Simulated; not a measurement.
# Magnetic state of CeCl3 from several starts, part 3 of 4

A self-consistent run ends on one state, which hangs on the start. Several orders of CeCl3 are therefore started and their energies compared.

Plane-wave spin-polarised DFT; first run at PBE with U = 6 eV on Ce f; each input names its own settings.

So far, largest site moment (μB): 0.981 in steps 2, 3, 4 and 5.

In doubt: a part-filled 4f shell, where there is one, can sit in one of many states, so energies may not be the lowest and differences between runs may mislead.

**6. Start 5: antiferro q=(0,0,1/2) +−+−**

Level of this step: PBE with U = 6 eV on Ce f; plane-wave spin-polarised DFT, collinear, default PAW files, self-consistent single point.

To compare like with like, the orbital state of the lowest run so far is carried over.

The cell is doubled to 16 atoms to hold this order.

File input.yaml:

```yaml
crystal:
  lattice:
    - [7.5045306358, 0.0, 0.0]
    - [-3.7522653179, 6.4991141741, 0.0]
    - [0.0, 0.0, 8.59603482]
  atoms:
    - { symbol: Ce, position: [0.66666667, 0.33333333, 0.375], spin: 1.0 }
    - { symbol: Ce, position: [0.66666667, 0.33333333, 0.875], spin: -1.0 }
    - { symbol: Ce, position: [0.33333333, 0.66666667, 0.125], spin: 1.0 }
    - { symbol: Ce, position: [0.33333333, 0.66666667, 0.625], spin: -1.0 }
    - { symbol: Cl, position: [0.91462045, 0.61128523, 0.125] }
    - { symbol: Cl, position: [0.91462045, 0.61128523, 0.625] }
    - { symbol: Cl, position: [0.08537955, 0.38871477, 0.375] }
    - { symbol: Cl, position: [0.08537955, 0.38871477, 0.875] }
    - { symbol: Cl, position: [0.61128523, 0.69666478, 0.375] }
    - { symbol: Cl, position: [0.61128523, 0.69666478, 0.875] }
    - { symbol: Cl, position: [0.38871477, 0.30333522, 0.125] }
    - { symbol: Cl, position: [0.38871477, 0.30333522, 0.625] }
    - { symbol: Cl, position: [0.30333522, 0.91462045, 0.375] }
    - { symbol: Cl, position: [0.30333522, 0.91462045, 0.875] }
    - { symbol: Cl, position: [0.69666478, 0.08537955, 0.125] }
    - { symbol: Cl, position: [0.69666478, 0.08537955, 0.625] }
magnetization:
  spin_polarized: true
kpoints:
  mp_grid: { grid: [4, 4, 3] }
hamiltonian:
  xc: pbe
  hubbard:
    occupation_matrices:
      a0_more:
        matrix:
          - [0.5541, 0.0, 0.0, 0.0, 0.0, -0.1898, 0.4563]
          - [0.0, 0.0099, 0.0, -0.0001, 0.0003, 0.0, 0.0]
          - [0.0, 0.0, 0.0099, 0.0003, 0.0001, 0.0, 0.0]
          - [0.0, -0.0001, 0.0003, 0.0081, 0.0, 0.0, 0.0]
          - [0.0, 0.0003, 0.0001, 0.0, 0.0081, 0.0, 0.0]
          - [-0.1898, 0.0, 0.0, 0.0, 0.0, 0.0742, -0.1555]
          - [0.4563, 0.0, 0.0, 0.0, 0.0, -0.1555, 0.3832]
      a0_less:
        matrix:
          - [0.0037, 0.0, 0.0, 0.0, 0.0, 0.0001, -0.0002]
          - [0.0, 0.0093, 0.0, 0.0, 0.0, 0.0, 0.0]
          - [0.0, 0.0, 0.0093, 0.0, 0.0, 0.0, 0.0]
          - [0.0, 0.0, 0.0, 0.0074, 0.0, 0.0, 0.0]
          - [0.0, 0.0, 0.0, 0.0, 0.0074, 0.0, 0.0]
          - [0.0001, 0.0, 0.0, 0.0, 0.0, 0.0081, 0.002]
          - [-0.0002, 0.0, 0.0, 0.0, 0.0, 0.002, 0.004]
      a1_more:
        matrix:
          - [0.5541, 0.0, 0.0, 0.0, 0.0, 0.1898, -0.4563]
          - [0.0, 0.0099, 0.0, 0.0001, -0.0003, 0.0, 0.0]
          - [0.0, 0.0, 0.0099, -0.0003, -0.0001, 0.0, 0.0]
          - [0.0, 0.0001, -0.0003, 0.0081, 0.0, 0.0, 0.0]
          - [0.0, -0.0003, -0.0001, 0.0, 0.0081, 0.0, 0.0]
          - [0.1898, 0.0, 0.0, 0.0, 0.0, 0.0742, -0.1555]
          - [-0.4563, 0.0, 0.0, 0.0, 0.0, -0.1555, 0.3832]
      a1_less:
        matrix:
          - [0.0037, 0.0, 0.0, 0.0, 0.0, -0.0001, 0.0002]
          - [0.0, 0.0093, 0.0, 0.0, 0.0, 0.0, 0.0]
          - [0.0, 0.0, 0.0093, 0.0, 0.0, 0.0, 0.0]
          - [0.0, 0.0, 0.0, 0.0074, 0.0, 0.0, 0.0]
          - [0.0, 0.0, 0.0, 0.0, 0.0074, 0.0, 0.0]
          - [-0.0001, 0.0, 0.0, 0.0, 0.0, 0.0081, 0.002]
          - [0.0002, 0.0, 0.0, 0.0, 0.0, 0.002, 0.004]
    sites:
      - { site: 0, l: f, u_eff: 6.0, starting_ns: [{ spin: up, occupation_matrix: a0_more }, { spin: down, occupation_matrix: a0_less }] }
      - { site: 1, l: f, u_eff: 6.0, starting_ns: [{ spin: up, occupation_matrix: a0_less }, { spin: down, occupation_matrix: a0_more }] }
      - { site: 2, l: f, u_eff: 6.0, starting_ns: [{ spin: up, occupation_matrix: a1_more }, { spin: down, occupation_matrix: a1_less }] }
      - { site: 3, l: f, u_eff: 6.0, starting_ns: [{ spin: up, occupation_matrix: a1_less }, { spin: down, occupation_matrix: a1_more }] }
scf:
  occupations: { method: fermi_dirac, width: 0.1 }
  lower_state_search: "off"
checkpoint:
  write: ground.run
  compress: false
  write_wavefunctions: false
  write_every: 100000
```

Launch:

```bash
$ dft run input.yaml --threads 4 --pin off --max-ram 8192MiB --backend cpu --events-out ev --progress --plain --runs-dir out
```

Numbers of over 12 decimals in the logs are rounded to 6 here.

The log of the run:

```text
[...]
Crystal: 16 atoms, lattice volume = 419.253 Å³
Basis set: ecut = 420 eV, 8177 PW (Γ)
Bands: 84, of which v1, the nominal top of the filled ones, is band 66 counted from 1 (65 counted from 0)
Symmetry: 3 space group operations
k-points: 10 of 48 (time reversal used)
[...]
Starting moments: Σ|m| = 4 μB on 4 of 16 sites
[...]
k-point 0 ↑: bands = [... 62 lower, 3.9628, 4.3426, 4.4052, 4.4052, 8.8476, 9.2164, 9.2164, 9.3248, ... 32 higher]
  k-point 1 ↑: bands = [... 62 lower, 4.0855, 4.0858, 4.2625, 4.2628, 8.9904, 9.1967, 9.2339, 9.2977, ... 32 higher]
  k-point 2 ↑: bands = [... 62 lower, 4.0883, 4.1571, 4.1979, 4.3910, 8.9813, 9.1613, 9.2871, 9.3094, ... 32 higher]
  k-point 9 ↓: bands = [... 62 lower, 4.1661, 4.2377, 4.2692, 4.2895, 9.2073, 9.2474, 9.2859, 9.3199, ... 32 higher]
Occupation matrices written to <dir>
[key lines of the parts left out:]
SCF converged after 13 iterations (11 of them on 84 bands)
Magnetization: 0.0000 μB (66.0000 up, 66.0000 down)
Free energy (F): -39290.598836 eV
Fermi energy:    6.711999 eV
```

Wall time 58 s (4 threads of AMD EPYC 7R43, shared host); peak memory 1.5 GiB; 3.1 min of CPU time.

The run ends antiferromagnetic, with moments up to 0.982 μB.

**7. Order 6, typed as ferro ++**

The same order again, its shells started from the orbital state of the lowest run.

File input.yaml:

```yaml
crystal:
  lattice:
    - [7.5045306358, 0.0, 0.0]
    - [-3.7522653179, 6.4991141741, 0.0]
    - [0.0, 0.0, 4.29801741]
  atoms:
    - { symbol: Ce, position: [0.66666667, 0.33333333, 0.75], spin: 1.0 }
    - { symbol: Ce, position: [0.33333333, 0.66666667, 0.25], spin: 1.0 }
    - { symbol: Cl, position: [0.91462045, 0.61128523, 0.25] }
    - { symbol: Cl, position: [0.08537955, 0.38871477, 0.75] }
    - { symbol: Cl, position: [0.61128523, 0.69666478, 0.75] }
    - { symbol: Cl, position: [0.38871477, 0.30333522, 0.25] }
    - { symbol: Cl, position: [0.30333522, 0.91462045, 0.75] }
    - { symbol: Cl, position: [0.69666478, 0.08537955, 0.25] }
magnetization:
  spin_polarized: true
kpoints:
  mp_grid: { grid: [4, 4, 6] }
hamiltonian:
  xc: pbe
  hubbard:
    occupation_matrices:
      a0_more:
        matrix:
          - [0.5543, 0.0, 0.0, 0.0, 0.0, -0.1898, 0.4563]
          - [0.0, 0.0099, 0.0, -0.0001, 0.0003, 0.0, 0.0]
          - [0.0, 0.0, 0.0099, 0.0003, 0.0001, 0.0, 0.0]
          - [0.0, -0.0001, 0.0003, 0.0081, 0.0, 0.0, 0.0]
          - [0.0, 0.0003, 0.0001, 0.0, 0.0081, 0.0, 0.0]
          - [-0.1898, 0.0, 0.0, 0.0, 0.0, 0.0741, -0.1554]
          - [0.4563, 0.0, 0.0, 0.0, 0.0, -0.1554, 0.383]
      a0_less:
        matrix:
          - [0.0037, 0.0, 0.0, 0.0, 0.0, 0.0001, -0.0002]
          - [0.0, 0.0093, 0.0, 0.0, 0.0, 0.0, 0.0]
          - [0.0, 0.0, 0.0093, 0.0, 0.0, 0.0, 0.0]
          - [0.0, 0.0, 0.0, 0.0074, 0.0, 0.0, 0.0]
          - [0.0, 0.0, 0.0, 0.0, 0.0074, 0.0, 0.0]
          - [0.0001, 0.0, 0.0, 0.0, 0.0, 0.0081, 0.0021]
          - [-0.0002, 0.0, 0.0, 0.0, 0.0, 0.0021, 0.004]
      a1_more:
        matrix:
          - [0.5543, 0.0, 0.0, 0.0, 0.0, 0.1898, -0.4562]
          - [0.0, 0.0099, 0.0, 0.0001, -0.0002, 0.0, 0.0]
          - [0.0, 0.0, 0.0099, -0.0002, -0.0001, 0.0, 0.0]
          - [0.0, 0.0001, -0.0002, 0.0081, 0.0, 0.0, 0.0]
          - [0.0, -0.0002, -0.0001, 0.0, 0.0081, 0.0, 0.0]
          - [0.1898, 0.0, 0.0, 0.0, 0.0, 0.0741, -0.1554]
          - [-0.4562, 0.0, 0.0, 0.0, 0.0, -0.1554, 0.383]
      a1_less:
        matrix:
          - [0.0037, 0.0, 0.0, 0.0, 0.0, -0.0001, 0.0002]
          - [0.0, 0.0093, 0.0, 0.0, 0.0, 0.0, 0.0]
          - [0.0, 0.0, 0.0093, 0.0, 0.0, 0.0, 0.0]
          - [0.0, 0.0, 0.0, 0.0074, 0.0, 0.0, 0.0]
          - [0.0, 0.0, 0.0, 0.0, 0.0074, 0.0, 0.0]
          - [-0.0001, 0.0, 0.0, 0.0, 0.0, 0.0081, 0.0021]
          - [0.0002, 0.0, 0.0, 0.0, 0.0, 0.0021, 0.004]
    sites:
      - { site: 0, l: f, u_eff: 6.0, starting_ns: [{ spin: up, occupation_matrix: a0_more }, { spin: down, occupation_matrix: a0_less }] }
      - { site: 1, l: f, u_eff: 6.0, starting_ns: [{ spin: up, occupation_matrix: a1_more }, { spin: down, occupation_matrix: a1_less }] }
scf:
  occupations: { method: fermi_dirac, width: 0.1 }
  lower_state_search: "off"
checkpoint:
  write: ground.run
  compress: false
  write_wavefunctions: false
  write_every: 100000
```

The log of the run:

```text
[...]
Crystal: 8 atoms, lattice volume = 209.626 Å³
Basis set: ecut = 420 eV, 4071 PW (Γ)
Bands: 42, of which v1, the nominal top of the filled ones, is band 33 counted from 1 (32 counted from 0)
Symmetry: 3 space group operations
k-points: 20 of 96 (time reversal used)
[...]
Starting moments: Σ|m| = 2 μB on 2 of 8 sites
[...]
k-point 0 ↑: bands = [... 29 lower, 3.5836, 3.9571, 4.3570, 4.4047, 4.4047, 8.7653, 9.1457, 9.1457, ... 15 higher]
  k-point 1 ↑: bands = [... 29 lower, 3.6280, 3.9262, 3.9892, 4.2618, 4.2624, 8.9124, 9.1401, 9.1582, ... 15 higher]
  k-point 2 ↑: bands = [... 29 lower, 3.7521, 3.7549, 3.7835, 4.0851, 4.0855, 9.2202, 9.2841, 9.3062, ... 15 higher]
  k-point 19 ↓: bands = [... 29 lower, 4.0721, 4.2356, 4.2857, 9.3328, 9.3834, 9.5327, 9.6607, 9.7094, ... 15 higher]
Occupation matrices written to <dir>
[key lines of the parts left out:]
SCF converged after 13 iterations (11 of them on 42 bands)
Magnetization: 2.0000 μB (34.0000 up, 32.0000 down)
Free energy (F): -19645.299102 eV
Fermi energy:    6.701435 eV
```

Elapsed: 42 s, on 4 threads; peak memory 0.77 GiB; 2.3 min of CPU time.

The run ends ferromagnetic, with moments up to 0.981 μB.

It ends on the same state as the earlier run of this order.

**8. Run 7 (antiferro q=(0,1/2,0) +−+−)**

The same order again, its shells started from the orbital state of the lowest run.

input.yaml, as its differences from that of step 7:

```diff
@@ -3,13 +3,21 @@
     - [7.5045306358, 0.0, 0.0]
-    - [-3.7522653179, 6.4991141741, 0.0]
+    - [-7.5045306358, 12.9982283482, 0.0]
     - [0.0, 0.0, 4.29801741]
   atoms:
-    - { symbol: Ce, position: [0.66666667, 0.33333333, 0.75], spin: 1.0 }
-    - { symbol: Ce, position: [0.33333333, 0.66666667, 0.25], spin: 1.0 }
-    - { symbol: Cl, position: [0.91462045, 0.61128523, 0.25] }
-    - { symbol: Cl, position: [0.08537955, 0.38871477, 0.75] }
-    - { symbol: Cl, position: [0.61128523, 0.69666478, 0.75] }
-    - { symbol: Cl, position: [0.38871477, 0.30333522, 0.25] }
-    - { symbol: Cl, position: [0.30333522, 0.91462045, 0.75] }
-    - { symbol: Cl, position: [0.69666478, 0.08537955, 0.25] }
+    - { symbol: Ce, position: [0.66666667, 0.166666665, 0.75], spin: 1.0 }
+    - { symbol: Ce, position: [0.66666667, 0.666666665, 0.75], spin: -1.0 }
+    - { symbol: Ce, position: [0.33333333, 0.333333335, 0.25], spin: 1.0 }
+    - { symbol: Ce, position: [0.33333333, 0.833333335, 0.25], spin: -1.0 }
+    - { symbol: Cl, position: [0.91462045, 0.305642615, 0.25] }
+    - { symbol: Cl, position: [0.91462045, 0.805642615, 0.25] }
+    - { symbol: Cl, position: [0.08537955, 0.194357385, 0.75] }
+    - { symbol: Cl, position: [0.08537955, 0.694357385, 0.75] }
+    - { symbol: Cl, position: [0.61128523, 0.34833239, 0.75] }
+    - { symbol: Cl, position: [0.61128523, 0.84833239, 0.75] }
+    - { symbol: Cl, position: [0.38871477, 0.15166761, 0.25] }
+    - { symbol: Cl, position: [0.38871477, 0.65166761, 0.25] }
+    - { symbol: Cl, position: [0.30333522, 0.457310225, 0.75] }
+    - { symbol: Cl, position: [0.30333522, 0.957310225, 0.75] }
+    - { symbol: Cl, position: [0.69666478, 0.042689775, 0.25] }
+    - { symbol: Cl, position: [0.69666478, 0.542689775, 0.25] }
 magnetization:
@@ -17,3 +25,3 @@
 kpoints:
-  mp_grid: { grid: [4, 4, 6] }
+  mp_grid: { grid: [4, 2, 6] }
 hamiltonian:
@@ -60,3 +68,5 @@
       - { site: 0, l: f, u_eff: 6.0, starting_ns: [{ spin: up, occupation_matrix: a0_more }, { spin: down, occupation_matrix: a0_less }] }
-      - { site: 1, l: f, u_eff: 6.0, starting_ns: [{ spin: up, occupation_matrix: a1_more }, { spin: down, occupation_matrix: a1_less }] }
+      - { site: 1, l: f, u_eff: 6.0, starting_ns: [{ spin: up, occupation_matrix: a0_less }, { spin: down, occupation_matrix: a0_more }] }
+      - { site: 2, l: f, u_eff: 6.0, starting_ns: [{ spin: up, occupation_matrix: a1_more }, { spin: down, occupation_matrix: a1_less }] }
+      - { site: 3, l: f, u_eff: 6.0, starting_ns: [{ spin: up, occupation_matrix: a1_less }, { spin: down, occupation_matrix: a1_more }] }
 scf:
```

The log of the run:

```text
[...]
Crystal: 16 atoms, lattice volume = 419.253 Å³
Basis set: ecut = 420 eV, 8157 PW (Γ)
Bands: 84, of which v1, the nominal top of the filled ones, is band 66 counted from 1 (65 counted from 0)
Symmetry: 1 space group operations
k-points: 28 of 48 (time reversal used)
[...]
Starting moments: Σ|m| = 4 μB on 4 of 16 sites
[...]
k-point 0 ↑: bands = [... 62 lower, 4.3440, 4.4052, 4.4053, 4.4314, 8.8297, 9.0273, 9.1964, 9.2333, ... 32 higher]
  k-point 1 ↑: bands = [... 62 lower, 4.1416, 4.2625, 4.2629, 4.2996, 8.9742, 9.1388, 9.1993, 9.2741, ... 32 higher]
  k-point 2 ↑: bands = [... 62 lower, 4.0855, 4.0858, 4.1046, 4.3215, 9.2534, 9.3017, 9.3168, 9.3231, ... 32 higher]
  k-point 27 ↓: bands = [... 62 lower, 4.1332, 4.1332, 4.1366, 4.1366, 9.3175, 9.3175, 9.3440, 9.3440, ... 32 higher]
Occupation matrices written to <dir>
[key lines of the parts left out:]
SCF converged after 13 iterations (11 of them on 84 bands)
Magnetization: 0.0000 μB (66.0000 up, 66.0000 down)
Free energy (F): -39290.598185 eV
Fermi energy:    6.706003 eV
```

Wall time 2.4 min (4 threads); peak memory 2.3 GiB.

The run ends antiferromagnetic, with moments up to 0.981 μB.

It ends on the same state as the earlier run of this order.

**9. Order 8, typed as antiferro q=(0,1/2,0) +−−+**

An open shell under U can end in several orbital states, so this order is run again from the occupation matrices of the lowest run so far.

input.yaml, as its differences from that of step 8:

```diff
@@ -8,4 +8,4 @@
     - { symbol: Ce, position: [0.66666667, 0.666666665, 0.75], spin: -1.0 }
-    - { symbol: Ce, position: [0.33333333, 0.333333335, 0.25], spin: 1.0 }
-    - { symbol: Ce, position: [0.33333333, 0.833333335, 0.25], spin: -1.0 }
+    - { symbol: Ce, position: [0.33333333, 0.333333335, 0.25], spin: -1.0 }
+    - { symbol: Ce, position: [0.33333333, 0.833333335, 0.25], spin: 1.0 }
     - { symbol: Cl, position: [0.91462045, 0.305642615, 0.25] }
@@ -69,4 +69,4 @@
       - { site: 1, l: f, u_eff: 6.0, starting_ns: [{ spin: up, occupation_matrix: a0_less }, { spin: down, occupation_matrix: a0_more }] }
-      - { site: 2, l: f, u_eff: 6.0, starting_ns: [{ spin: up, occupation_matrix: a1_more }, { spin: down, occupation_matrix: a1_less }] }
-      - { site: 3, l: f, u_eff: 6.0, starting_ns: [{ spin: up, occupation_matrix: a1_less }, { spin: down, occupation_matrix: a1_more }] }
+      - { site: 2, l: f, u_eff: 6.0, starting_ns: [{ spin: up, occupation_matrix: a1_less }, { spin: down, occupation_matrix: a1_more }] }
+      - { site: 3, l: f, u_eff: 6.0, starting_ns: [{ spin: up, occupation_matrix: a1_more }, { spin: down, occupation_matrix: a1_less }] }
 scf:
```

The log of the run:

```text
[...]
Crystal: 16 atoms, lattice volume = 419.253 Å³
Basis set: ecut = 420 eV, 8157 PW (Γ)
Bands: 84, of which v1, the nominal top of the filled ones, is band 66 counted from 1 (65 counted from 0)
Symmetry: 1 space group operations
k-points: 28 of 48 (time reversal used)
[...]
Starting moments: Σ|m| = 4 μB on 4 of 16 sites
[...]
k-point 0 ↑: bands = [... 62 lower, 4.3436, 4.4053, 4.4053, 4.4314, 8.8432, 9.0243, 9.2022, 9.2083, ... 32 higher]
  k-point 1 ↑: bands = [... 62 lower, 4.1414, 4.2625, 4.2629, 4.2996, 8.9871, 9.1490, 9.1973, 9.2116, ... 32 higher]
  k-point 2 ↑: bands = [... 62 lower, 4.0855, 4.0858, 4.1047, 4.3215, 9.2639, 9.3032, 9.3094, 9.3312, ... 32 higher]
  k-point 27 ↓: bands = [... 62 lower, 4.1321, 4.1321, 4.1376, 4.1376, 9.3282, 9.3282, 9.3391, 9.3391, ... 32 higher]
Occupation matrices written to <dir>
[key lines of the parts left out:]
SCF converged after 13 iterations (11 of them on 84 bands)
Magnetization: 0.0000 μB (66.0000 up, 66.0000 down)
Free energy (F): -39290.598156 eV
Fermi energy:    6.709215 eV
```

Run time: 1.9 min. Hardware: 4 threads; peak memory 2.3 GiB.

The run ends antiferromagnetic, with moments up to 0.981 μB.

It ends on the same state as the earlier run of this order.

(Part 3 of 4 ends here.)

[Logs and program files are shortened in this print: banners, set-up blocks, solver, clock and traceback lines can be left out without a mark of their own.]

[Logs are printed without paths, hosts, clocks, repeated set-up lines and the standing remarks that a program may print on its own settings, such as how far it seeks lower states.]

[Hosts, paths, dates, database ids (printed as entryN), source tags and the programs' standing remarks are cut or masked in the printed files.]

[Where a cell is said to come from a database of computed structures, the database is the Materials Project.]
